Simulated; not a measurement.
# BaSi3Pt (I4mm): electron–phonon coupling and resistivity

How good a conductor is BaSi3Pt (I4mm) when only phonons scatter, and how much computing does the answer need?

Program: an electronic-structure code. Level of theory: DFT PBEsol, scalar-relativistic, plane waves, PAW; PAW set soft_1. Results are calculated unless marked as measured.

## (1) Starting point

Symmetry: I4mm, No. 107, tetragonal system. Conventional cell: a = 4.436 Å, b = 4.436 Å, c = 10.111 Å, α = 90.00°, β = 90.00°, γ = 90.00°. Ba has 13 Si at 3.32 to 3.97 Å and 5 Pt at 3.48 to 3.55 Å nearest. Si has 5 Pt at 2.60 to 3.99 Å and 4 Si at 2.62 Å and 5 Ba at 3.32 to 3.97 Å nearest. Nearest to Si lie 2 Pt at 2.46 Å and 6 Si at 2.62 to 3.14 Å and 4 Ba at 3.33 to 3.40 Å. Nearest to Pt lie 5 Si at 2.46 to 2.60 Å and 5 Ba at 3.48 to 3.55 Å. Farther neighbours are not listed.

## (2) Relaxing cell and atoms

The structure is brought to rest under this functional.

File input.yaml:

```yaml
crystal:
  lattice:
    - [-2.21778697, 2.21778697, 5.05541668]
    - [2.21778697, -2.21778697, 5.05541668]
    - [2.21778697, 2.21778697, -5.05541668]
  atoms:
    - { symbol: Ba, position: [0.60143502, 0.60143502, 0.0] }
    - { symbol: Si, position: [0.99399067, 0.99399067, 0.0] }
    - { symbol: Si, position: [0.3563081, 0.8563081, 0.5] }
    - { symbol: Si, position: [0.8563081, 0.3563081, 0.5] }
    - { symbol: Pt, position: [0.25075712, 0.25075712, 0.0] }
kpoints:
  mp_grid: { grid: [8, 8, 8] }
hamiltonian:
  xc: pbesol
  pseudopotentials: { kind: paw, paw: { folder: soft_1 }, xc_functional: pbe }
scf:
  occupations: { method: gaussian, width: 0.1 }
output:
  forces: true
  stress: true
  eigenvalues: true
relax:
  adjacent_minimum: "off"
  f_tol: 0.005
  max_steps: 80
  cell: { stress_tol: 0.05 }
```

Run with:

```sh
> dft run input.yaml --threads 8 --pin off --max-ram 20480MiB --backend cpu --events-out ev --progress --plain --runs-dir out
```

Numbers of over 12 decimals in the logs are rounded to 6 here.

The log of the run:

```text
Engine: dft, aarch64-unknown-linux-gnu
Pseudopotentials: kind: paw
Pseudopotential: Ba, paw, valence charge 10, recommended cutoff 420 eV (normal), soft_1/Ba.paw
Pseudopotential: Si, paw, valence charge 4, recommended cutoff 420 eV (normal), soft_1/Si.paw
Pseudopotential: Pt, paw, valence charge 18, recommended cutoff 420 eV (normal), soft_1/Pt.paw
Functional definition: PBEsol
  exchange = pbesol_x
  correlation = pbesol_c
Crystal: 5 atoms, lattice volume = 99.462 Å³
Basis set: ecut = 420 eV, 1961 PW (Γ), exchange–correlation on 80×80×80 points (8 copies of the dense FFT grid, shifted against one another)
Bands: 25, of which v1, the nominal top of the filled ones, is band 20 counted from 1 (19 counted from 0)
Symmetry: 8 space group operations
Space group: I4mm (ITA 107), of the structure as read, at distance tolerance 4.6e-5 Å
k-points: 59 of 512 (time reversal used)
Non-local potential: Ba, projectors of the file, l = 0: 3, l = 1: 2, l = 2: 2, l = 3: 2
Non-local potential: Si, projectors of the file, l = 0: 2, l = 1: 2, l = 2: 1
Non-local potential: Pt, projectors of the file, l = 0: 3, l = 1: 2, l = 2: 2, l = 3: 1
PAW form: soft (Blöchl's): semilocal exchange-correlation on the pseudo side does not see the compensation charge
PAW frozen core: Ba, regenerated for the run's functional, and the local potential with it (the file was generated under x = pbe(κ = 0.804, μ = 0.219515), c = pbe(β = 0.066725))
PAW frozen core: Si, regenerated for the run's functional, and the local potential with it (the file was generated under x = pbe(κ = 0.804, μ = 0.219515), c = pbe(β = 0.066725))
PAW frozen core: Pt, regenerated for the run's functional, and the local potential with it (the file was generated under x = pbe(κ = 0.804, μ = 0.219515), c = pbe(β = 0.066725))
PAW one-centre angular grid: Ba, 194 points (default); XC on 64 Gauss nodes
PAW one-centre angular grid: Si, 110 points (default); XC on 64 Gauss nodes
PAW one-centre angular grid: Pt, 590 points (default); XC on 64 Gauss nodes
Initial density: superposition of atomic densities (chi_scale 0.1, normalization cell, long waves kept (reshape's long-wave potential 0.00 eV rms))
Initial wavefunctions: pseudopotential atomic-orbital guess
Functional: x = pbesol(κ = 0.804, μ = 0.123457), c = pbesol(β = 0.046)
SCF iter   1: F=—  HF=-20125.545032 eV  |F-HF|=—  |Δ(HF+E_count)|=         —  Δρ=1.78e-1  dr2=6.95e1  ethr=3.10e-3  ⟨swp⟩=9.0  Hψ=8670  notcnv=0
preconditioner: auto → Kerker (q_TF=auto, 2.344 Å⁻¹)  [metal: Δε(μ)=0.015 eV  Ē_g=8.222 eV  σ=0.100 eV  W_gap=0.09  n_scr=22 (ndim 8)  ℏωp=20.4 eV  f_vac=0.000  D(μ)=3.08/eV (n_scr^D=30)]
SCF iter   2: F=—  HF=-20118.027162 eV  |F-HF|=—  |Δ(HF+E_count)|=    7.52e0  Δρ=7.07e-2  dr2=1.21e1  ethr=3.10e-3  ⟨swp⟩=4.0  Hψ=4037  notcnv=0  defer=17
SCF iter   3: F=—  HF=-20116.293103 eV  |F-HF|=—  |Δ(HF+E_count)|=    1.73e0  Δρ=1.50e-2  dr2=7.18e-1  ethr=3.10e-3  ⟨swp⟩=4.2  Hψ=3719  notcnv=0  defer=33
SCF iter   4: F=—  HF=-20116.117872 eV  |F-HF|=—  |Δ(HF+E_count)|=   1.75e-1  Δρ=3.56e-3  dr2=9.26e-3  ethr=1.79e-3  ⟨swp⟩=3.7  Hψ=2877  notcnv=0  defer=32
SCF iter   5: F=—  HF=-20116.117601 eV  |F-HF|=—  |Δ(HF+E_count)|=   2.70e-4  Δρ=9.66e-4  dr2=1.81e-3  ethr=2.32e-5  ⟨swp⟩=2.1  Hψ=2699  notcnv=0  defer=32
SCF iter   6: F=—  HF=-20116.117159 eV  |F-HF|=—  |Δ(HF+E_count)|=   4.42e-4  Δρ=2.39e-4  dr2=1.04e-4  ethr=4.52e-6  ⟨swp⟩=2.8  Hψ=2347  notcnv=0  defer=32
SCF iter   7: F=—  HF=-20116.117138 eV  |F-HF|=—  |Δ(HF+E_count)|=   2.12e-5  Δρ=4.39e-5  dr2=4.01e-6  ethr=2.60e-7  ⟨swp⟩=2.0  Hψ=2259  notcnv=0  defer=32
SCF iter   8: F=—  HF=-20116.117135 eV  |F-HF|=—  |Δ(HF+E_count)|=   2.38e-6  Δρ=1.26e-5  dr2=4.54e-7  ethr=1.00e-8  ⟨swp⟩=2.1  Hψ=2283  notcnv=0  defer=32
SCF iter   9: F=-20116.117135 eV  HF=-20116.117135 eV  |F-HF|=2.07e-8  |Δ(HF+E_count)|=   8.94e-8  Δρ=2.82e-6  dr2=2.49e-8  ethr=2.50e-10  ⟨swp⟩=9.6  Hψ=7922  notcnv=0
SCF 1 converged in 9 iterations: F = -20116.117135 eV  dr2 = 2.49e-8
  greatest PAW one-centre occupation: 1.000 electrons in one spin orbital (limit 2), on the Pt atom at site 4 (counted from 0), in its partial waves of l = 0
relax step   1: F+E_penalty+E_count = -20116.11713525 eV  Δ(F+E_penalty+E_count) = +0.000e0 eV  max|allowed force component| = 1.410e-1 eV/Å  Δτ_max = 0.0000 Å  P = -3.382 GPa  Ω = 99.462 Å³  (9 SCF iters, dr2 threshold 1.00e-7 eV, accepted)
Crystal: 5 atoms, lattice volume = 94.836 Å³
Basis set: ecut = 420 eV, 1873 PW (Γ), exchange–correlation on 80×80×80 points (8 copies of the dense FFT grid, shifted against one another)
Initial density: handed on by an earlier stage of this run
Initial wavefunctions: those handed on with the density
iter 1 solved again at ethr=3.42e-4 eV; its pass at ethr=3.10e-3 eV (dr2=1.37e-1 eV) is discarded
SCF iter   1: F=—  HF=-20116.185378 eV  |F-HF|=—  |Δ(HF+E_count)|=         —  Δρ=8.03e-3  dr2=1.41e-1  ethr=3.42e-4  ⟨swp⟩=1.0  Hψ=8316  notcnv=0
preconditioner: auto → Kerker (q_TF=auto, 2.363 Å⁻¹)  [metal: Δε(μ)=0.013 eV  Ē_g=8.633 eV  σ=0.100 eV  W_gap=0.08  n_scr=14 (ndim 8)  ℏωp=20.9 eV  f_vac=0.000  D(μ)=1.60/eV (n_scr^D=10)]
SCF iter   2: F=—  HF=-20116.161276 eV  |F-HF|=—  |Δ(HF+E_count)|=   2.41e-2  Δρ=2.58e-3  dr2=9.39e-3  ethr=3.42e-4  ⟨swp⟩=2.0  Hψ=2001  notcnv=0
SCF iter   3: F=—  HF=-20116.159848 eV  |F-HF|=—  |Δ(HF+E_count)|=   1.43e-3  Δρ=1.38e-3  dr2=3.75e-3  ethr=2.35e-5  ⟨swp⟩=1.0  Hψ=1491  notcnv=0
SCF iter   4: F=—  HF=-20116.158827 eV  |F-HF|=—  |Δ(HF+E_count)|=   1.02e-3  Δρ=2.70e-4  dr2=1.29e-4  ethr=9.38e-6  ⟨swp⟩=2.4  Hψ=2248  notcnv=0
SCF iter   5: F=—  HF=-20116.158811 eV  |F-HF|=—  |Δ(HF+E_count)|=   1.56e-5  Δρ=9.36e-5  dr2=1.21e-5  ethr=3.22e-7  ⟨swp⟩=2.3  Hψ=2335  notcnv=0
SCF iter   6: F=—  HF=-20116.158809 eV  |F-HF|=—  |Δ(HF+E_count)|=   2.35e-6  Δρ=2.26e-5  dr2=5.93e-7  ethr=3.02e-8  ⟨swp⟩=2.3  Hψ=2515  notcnv=0
SCF iter   7: F=-20116.158809 eV  HF=-20116.158809 eV  |F-HF|=7.93e-10  |Δ(HF+E_count)|=   9.88e-8  Δρ=2.58e-6  dr2=8.14e-9  ethr=1.25e-9  ⟨swp⟩=6.2  Hψ=6343  notcnv=0
SCF 2 converged in 7 iterations: F = -20116.158809 eV  dr2 = 8.14e-9
relax step   2: F+E_penalty+E_count = -20116.15880860 eV  Δ(F+E_penalty+E_count) = -4.167e-2 eV  max|allowed force component| = 1.049e-1 eV/Å  Δτ_max = 0.0220 Å  P = +1.179 GPa  Ω = 94.836 Å³  energy of the carried Pulay correction = +7.384e-4 eV  (7 SCF iters, dr2 threshold 5.00e-7 eV, accepted)
Crystal: 5 atoms, lattice volume = 95.861 Å³
Basis set: ecut = 420 eV, 1897 PW (Γ), exchange–correlation on 80×80×80 points (8 copies of the dense FFT grid, shifted against one another)
iter 1 solved again at ethr=1.71e-5 eV; its pass at ethr=3.10e-3 eV (dr2=6.86e-3 eV) is discarded
SCF iter   1: F=—  HF=-20116.164032 eV  |F-HF|=—  |Δ(HF+E_count)|=         —  Δρ=1.88e-3  dr2=8.57e-3  ethr=1.71e-5  ⟨swp⟩=2.8  Hψ=7948  notcnv=0
preconditioner: auto → Kerker (q_TF=auto, 2.358 Å⁻¹)  [metal: Δε(μ)=0.041 eV  Ē_g=8.635 eV  σ=0.100 eV  W_gap=0.23  n_scr=14 (ndim 8)  ℏωp=20.8 eV  f_vac=0.000  D(μ)=1.42/eV (n_scr^D=10)]
SCF iter   2: F=—  HF=-20116.162607 eV  |F-HF|=—  |Δ(HF+E_count)|=   1.43e-3  Δρ=6.26e-4  dr2=7.48e-4  ethr=1.71e-5  ⟨swp⟩=2.0  Hψ=1892  notcnv=0
SCF iter   3: F=—  HF=-20116.162477 eV  |F-HF|=—  |Δ(HF+E_count)|=   1.29e-4  Δρ=3.18e-4  dr2=3.00e-4  ethr=1.87e-6  ⟨swp⟩=1.1  Hψ=1554  notcnv=0
SCF iter   4: F=—  HF=-20116.162403 eV  |F-HF|=—  |Δ(HF+E_count)|=   7.41e-5  Δρ=6.47e-5  dr2=8.84e-6  ethr=7.51e-7  ⟨swp⟩=2.3  Hψ=2175  notcnv=0
SCF iter   5: F=—  HF=-20116.162401 eV  |F-HF|=—  |Δ(HF+E_count)|=   1.95e-6  Δρ=2.57e-5  dr2=6.55e-7  ethr=2.21e-8  ⟨swp⟩=2.1  Hψ=2306  notcnv=0
SCF iter   6: F=-20116.162401 eV  HF=-20116.162401 eV  |F-HF|=1.22e-8  |Δ(HF+E_count)|=   9.95e-8  Δρ=3.83e-6  dr2=2.02e-8  ethr=1.25e-9  ⟨swp⟩=5.7  Hψ=6302  notcnv=0
SCF 3 converged in 6 iterations: F = -20116.162401 eV  dr2 = 2.02e-8
relax step   3: F+E_penalty+E_count = -20116.16240096 eV  Δ(F+E_penalty+E_count) = -3.592e-3 eV  max|allowed force component| = 4.691e-2 eV/Å  Δτ_max = 0.0064 Å  P = -0.007 GPa  Ω = 95.861 Å³  energy of the carried Pulay correction = +5.718e-4 eV  (6 SCF iters, dr2 threshold 5.00e-7 eV, accepted)
[...]
relax step   4: F+E_penalty+E_count = -20116.16258841 eV  Δ(F+E_penalty+E_count) = -1.874e-4 eV  max|allowed force component| = 1.410e-2 eV/Å  Δτ_max = 0.0049 Å  P = -0.018 GPa  Ω = 95.839 Å³  energy of the carried Pulay correction = +5.753e-4 eV  (5 SCF iters, dr2 threshold 1.38e-7 eV, accepted)
[...]
relax step   5: F+E_penalty+E_count = -20116.16260260 eV  Δ(F+E_penalty+E_count) = -1.419e-5 eV  max|allowed force component| = 7.903e-3 eV/Å  Δτ_max = 0.0021 Å  P = +0.004 GPa  Ω = 95.829 Å³  energy of the carried Pulay correction = +5.768e-4 eV  (6 SCF iters, dr2 threshold 1.24e-8 eV, accepted)
[...]
relax step   6: F+E_penalty+E_count = -20116.16261068 eV  Δ(F+E_penalty+E_count) = -8.086e-6 eV  max|allowed force component| = 8.952e-4 eV/Å  Δτ_max = 0.0007 Å  P = -0.001 GPa  Ω = 95.829 Å³  energy of the carried Pulay correction = +5.769e-4 eV  (5 SCF iters, dr2 threshold 3.90e-9 eV, accepted)
Initial wavefunctions: pseudopotential atomic-orbital guess (no wavefunctions were taken with the density)
iter 1 solved again at ethr=7.27e-7 eV; its pass at ethr=3.10e-3 eV (dr2=2.91e-4 eV) is discarded
SCF iter   1: F=—  HF=-20116.161957 eV  |F-HF|=—  |Δ(HF+E_count)|=         —  Δρ=4.62e-5  dr2=3.51e-7  ethr=7.27e-7  ⟨swp⟩=3.0  Hψ=11460  notcnv=0
eigensolver tolerance schedule: the retry pair's looser diagonalisation over-reported the residual by 828.23 of it (diagonalisation noise at 0.24 of the residual, at the tolerance the schedule requests for it); recorded, not acted on — ethr = c·dr2/N_el stays at c = 1.0e-1
SCF iter   2: F=—  HF=-20116.161965 eV  |F-HF|=—  |Δ(HF+E_count)|=   8.13e-6  Δρ=2.40e-5  dr2=8.82e-8  ethr=8.76e-10  ⟨swp⟩=2.2  Hψ=2661  notcnv=0
SCF iter   3: F=—  HF=-20116.161965 eV  |F-HF|=—  |Δ(HF+E_count)|=   6.34e-8  Δρ=3.99e-6  dr2=1.27e-8  ethr=2.21e-10  ⟨swp⟩=2.1  Hψ=2454  notcnv=0
SCF iter   4: F=—  HF=-20116.161965 eV  |F-HF|=—  |Δ(HF+E_count)|=  2.36e-10  Δρ=5.80e-7  dr2=3.39e-10  ethr=3.16e-11  ⟨swp⟩=2.7  Hψ=2586  notcnv=0
SCF iter   5: F=-20116.161965 eV  HF=-20116.161965 eV  |F-HF|=1.82e-11  |Δ(HF+E_count)|=  2.18e-11  Δρ=1.38e-7  dr2=3.22e-11  ethr=1.00e-12  ⟨swp⟩=5.6  Hψ=5902  notcnv=0
SCF 7 converged in 5 iterations: F = -20116.161965 eV  dr2 = 3.22e-11
relax step   7: F+E_penalty+E_count = -20116.16196528 eV  Δ(F+E_penalty+E_count) = +6.454e-4 eV  max|allowed force component| = 7.744e-4 eV/Å  Δτ_max = 0.0000 Å  P = +0.003 GPa  Ω = 95.829 Å³  stress off target by 4.95e-3 GPa  SCF on the basis re-selected at this cell (its energy is not comparable with the rows above)  (5 SCF iters)
basis re-selected at this cell: Δ(F+E_penalty+E_count) = +6.454e-4 eV, ΔP = +0.005 GPa vs the last step (what re-selecting the basis moved, of the pressure what is left beyond the Pulay correction that the steps carried, after the strain that the cell walked since its last selection, with what the two solves' SCF thresholds leave and, on support functions, any second-order correction that the steps lacked; it is no m [...]
SCF converged after 5 iterations
Free energy (F): -20116.161965 eV
Harris-Foulkes:  -20116.161965 eV  (|F-HF|=1.82e-11)
Internal energy: -20116.154859 eV  (E = F + TS)
E sigma→0 (E₀):  -20116.158412 eV
Entropy (-TS):   -0.007106 eV (-1.421 meV/atom)
Fermi energy:    12.059356 eV
--- Per-component energies (eV) ---
  E_band       = -269.742897
  E_kinetic    = 882.056647
  E_local      = -3006.335480  (includes V_loc(G=0)·N_el)
  E_nonlocal   = 367.942774
  E_hartree    = 1201.227637
  E_xc         = -599.412168
  E_vxc        = -547.985679  (∫ρ·V_xc dr)
  E_paw        = -15948.826070  (= ΣΔE_a)
  E_vpaw       = -367.877925  (= ΣTr[D̂ρ^β])
  E_aug_tail   = 0.001258  (compensation charges beyond the density's cutoff)
  E_ewald      = -3013.342608
  E_core_change = 0.533151  (= ΣΔE_core)
  E_smearing   = -0.007106  (= −TS)
  E_closure    = 0.000000  (closes the sum)
  Σ components = -20116.161965   (vs F -20116.161965, Δ=0.00e0)
--- Forces (eV/Å), atoms counted from 1 ---
  atom   1  Ba    -0.00000000     0.00000000     0.00039254
  atom   2  Si    -0.00000000    -0.00000000    -0.00029239
  atom   3  Si     0.00000000    -0.00000000     0.00033572
  atom   4  Si    -0.00000000    -0.00000000     0.00033572
  atom   5  Pt    -0.00000000     0.00000000    -0.00077516
  max |Σ_I F_I| component: 3.58e-6 eV/Å
--- Stress (GPa, compression-positive) ---
        0.004954       0.000000      -0.000000
        0.000000       0.004954       0.000000
       -0.000000       0.000000       0.000546
  P = ⅓ Tr σ = 0.0035 GPa (0.035 kbar)
--- Band table (eV; the first three rows and the last of 59) ---
  k-point 0: bands = [... 16 lower, 9.0456, 9.9501, 9.9501, 12.6254, 12.6254, 13.4439, 13.5291, 16.0250, ... 1 higher]
  k-point 1: bands = [... 16 lower, 9.1514, 10.3141, 10.5456, 11.3493, 11.9007, 13.6928, 14.5176, 15.5586, ... 1 higher]
  k-point 2: bands = [... 16 lower, 9.1748, 10.1258, 10.8459, 10.9704, 12.5322, 14.4191, 14.6827, 15.9645, ... 1 higher]
  k-point 58: bands = [... 16 lower, 9.5276, 9.7068, 11.6691, 13.4857, 13.4857, 14.1450, 14.4225, 15.0625, ... 1 higher]
--- Relaxed structure (6 steps of the walk, 6 accepted, 1 SCFs on fresh bases) ---
  F+E_penalty+E_count = -20116.16196528 eV   max|allowed force component| = 7.744e-4 eV/Å   (the final SCF, on the basis selected at the relaxed cell)
  cell:  # Å, volume = 95.8292 Å³
    - [-2.194718, 2.194718, 4.973707]
    - [2.194718, -2.194718, 4.973707]
    - [2.194718, 2.194718, -4.973707]
  atoms:
    - { symbol: Ba, position: [0.600611, 0.600611, 0] }
    - { symbol: Si, position: [0.995959, 0.995959, 0] }
    - { symbol: Si, position: [0.357011, 0.857011, 0.5] }
    - { symbol: Si, position: [0.857011, 0.357011, 0.5] }
    - { symbol: Pt, position: [0.248207, 0.248207, 0] }
```

It took 15 s on 8 threads of Arm Neoverse V2, shared host; peak memory 0.54 GiB; 1.8 min of CPU time.

The steps of the relaxation:

| step | energy less that of the first step (eV) | largest force component (eV/Å) | pressure (GPa) | volume (Å³) |
| --- | --- | --- | --- | --- |
| 1 | 0.0000 | 0.1410 | -3.38 | 99.46 |
| 2 | -0.0417 | 0.1049 | 1.18 | 94.84 |
| 3 | -0.0453 | 0.0469 | -0.01 | 95.86 |
| 4 | -0.0455 | 0.0141 | -0.02 | 95.84 |
| 5 | -0.0455 | 0.0079 | 0.00 | 95.83 |
| 6 | -0.0455 | 0.0009 | 0.00 | 95.83 |
| 7* | -0.0448 | 0.0008 | 0.00 | 95.83 |

Relaxation steps marked * repeat the geometry before them on a plane-wave basis chosen anew for their cell, so energy and pressure can jump there.

Forces are held to the 8 operations that the run works with; a distortion that breaks them can't arise in this run.

| conventional cell, symmetrised | before | after | change |
| --- | --- | --- | --- |
| a (Å) | 4.436 | 4.389 | -1.0 % |
| b (Å) | 4.436 | 4.389 | -1.0 % |
| c (Å) | 10.111 | 9.947 | -1.6 % |
| volume (Å³/atom) | 19.89 | 19.17 | -3.7 % |

The atoms that moved most (Å, as changes of fractional coordinates times the final cell):

| atom | dx | dy | dz | length |
| --- | --- | --- | --- | --- |
| Pt5 | 0.000 | 0.000 | -0.025 | 0.025 |
| Si2 | 0.000 | 0.000 | 0.020 | 0.020 |
| Ba1 | 0.000 | 0.000 | -0.008 | 0.008 |
| Si3 | 0.000 | 0.000 | 0.007 | 0.007 |
| Si4 | 0.000 | 0.000 | 0.007 | 0.007 |

Final coordinates:

```xyz
5
Lattice="-2.1947 2.1947 4.9737 2.1947 -2.1947 4.9737 2.1947 2.1947 -4.9737" Properties=species:S:1:pos:R:3 pbc="T T T"
Ba    0.0000    0.0000    5.9745
Si    0.0000    0.0000    9.9072
Si    2.1947    0.0000    3.5513
Si    0.0000    2.1947    3.5513
Pt    0.0000    0.0000    2.4690
```

This step gave:

* pressure: 0.003485 GPa
* volume per atom: 19.17 Å³/atom
* metallic on mesh: yes
* gap on the k-mesh: 0 eV

The largest force is now 7.7e-4 eV/Å and the largest stress component 0.0050 GPa.

## (3) Tight relaxation

Residual forces and stress shift phonon frequencies, so the cell is relaxed again, with tight thresholds and the mesh and smearing of this input.

File input.yaml:

```yaml
crystal:
  lattice:
    - [-2.1947180203, 2.1947180203, 4.9737073213]
    - [2.1947180203, -2.1947180203, 4.9737073213]
    - [2.1947180203, 2.1947180203, -4.9737073213]
  atoms:
    - { symbol: Ba, position: [0.600611017, 0.600611017, 0.0] }
    - { symbol: Si, position: [0.9959594091, 0.9959594091, 0.0] }
    - { symbol: Si, position: [0.3570106108, 0.8570106108, 0.5] }
    - { symbol: Si, position: [0.8570106108, 0.3570106108, 0.5] }
    - { symbol: Pt, position: [0.2482073624, 0.2482073624, 0.0] }
kpoints:
  mp_grid: { grid: [10, 10, 10] }
hamiltonian:
  xc: pbesol
  pseudopotentials: { kind: paw, paw: { folder: soft_1 }, xc_functional: pbe }
scf:
  occupations: { method: methfessel_paxton, width: 0.2 }
output:
  forces: true
  stress: true
  eigenvalues: true
relax:
  adjacent_minimum: "off"
  f_tol: 0.001
  max_steps: 60
  cell: { stress_tol: 0.01 }
```

The log of the run:

```text
[the first part of the log is left out]
  E_core_change = 0.533151  (= ΣΔE_core)
  E_smearing   = -0.000353  (= −TS)
  E_closure    = 0.000000  (closes the sum)
  Σ components = -20116.156605   (vs F -20116.156605, Δ=0.00e0)
--- Forces (eV/Å), atoms counted from 1 ---
  atom   1  Ba     0.00000000     0.00000000    -0.00009472
  atom   2  Si     0.00000000    -0.00000000     0.00003530
  atom   3  Si     0.00000000     0.00000000     0.00005664
  atom   4  Si    -0.00000000     0.00000000     0.00005664
[...]
--- Relaxed structure (5 steps of the walk, 5 accepted, 1 SCFs on fresh bases) ---
[...]
cell:  # Å, volume = 95.8591 Å³
    - [-2.193777, 2.193777, 4.979531]
    - [2.193777, -2.193777, 4.979531]
    - [2.193777, 2.193777, -4.979531]
  atoms:
    - { symbol: Ba, position: [0.600520, 0.600520, 2.2110714162585237e-19] }
    - { symbol: Si, position: [0.995873, 0.995873, 3.94951641887319e-19] }
    - { symbol: Si, position: [0.357043, 0.857043, 0.5] }
    - { symbol: Si, position: [0.857043, 0.357043, 0.5] }
    - { symbol: Pt, position: [0.248320, 0.248320, 1.5751316312966807e-19] }
[key lines of the parts left out:]
P = ⅓ Tr σ = 0.0001 GPa (0.001 kbar)
```

Run time: 20 s. Hardware: 8 threads; peak memory 0.61 GiB.

Step by step:

| step | energy less that of the first step (eV) | largest force component (eV/Å) | pressure (GPa) | volume (Å³) |
| --- | --- | --- | --- | --- |
| 1 | 0.0000 | 0.0161 | 0.03 | 95.83 |
| 2 | -0.0001 | 0.0109 | -0.01 | 95.86 |
| 3 | -0.0001 | 0.0027 | 0.00 | 95.86 |
| 4 | -0.0001 | 0.0012 | 0.00 | 95.86 |
| 5 | -0.0001 | 0.0001 | 0.00 | 95.86 |
| 6 | -0.0001 | 0.0001 | 0.00 | 95.86 |

The log counts 1 steps on a newly chosen plane-wave basis, not all of them marked here; energy and pressure can jump at such steps.

| conventional cell, symmetrised | before | after | change |
| --- | --- | --- | --- |
| a (Å) | 4.389 | 4.388 | -0.0 % |
| b (Å) | 4.389 | 4.388 | -0.0 % |
| c (Å) | 9.947 | 9.959 | +0.1 % |
| volume (Å³/atom) | 19.17 | 19.17 | +0.0 % |

Final coordinates:

```xyz
5
Lattice="-2.1938 2.1938 4.9795 2.1938 -2.1938 4.9795 2.1938 2.1938 -4.9795" Properties=species:S:1:pos:R:3 pbc="T T T"
Ba    0.0000    0.0000    5.9806
Si    0.0000    0.0000    9.9180
Si    2.1938    0.0000    3.5558
Si    0.0000    2.1938    3.5558
Pt    0.0000    0.0000    2.4730
```

This step gave:

| Quantity | Value |
| --- | --- |
| pressure | 1.47e-4 GPa |

The largest force is now 9.5e-5 eV/Å and the largest stress component 2.4e-4 GPa, small enough for phonons.

(Continued in part 2 of 3.)

[Logs are printed without paths, hosts, clocks, repeated set-up lines and the standing remarks that a program may print on its own settings, such as how far it seeks lower states.]

[Hosts, paths, dates, database ids (printed as entryN), source tags and the programs' standing remarks are cut or masked in the printed files.]
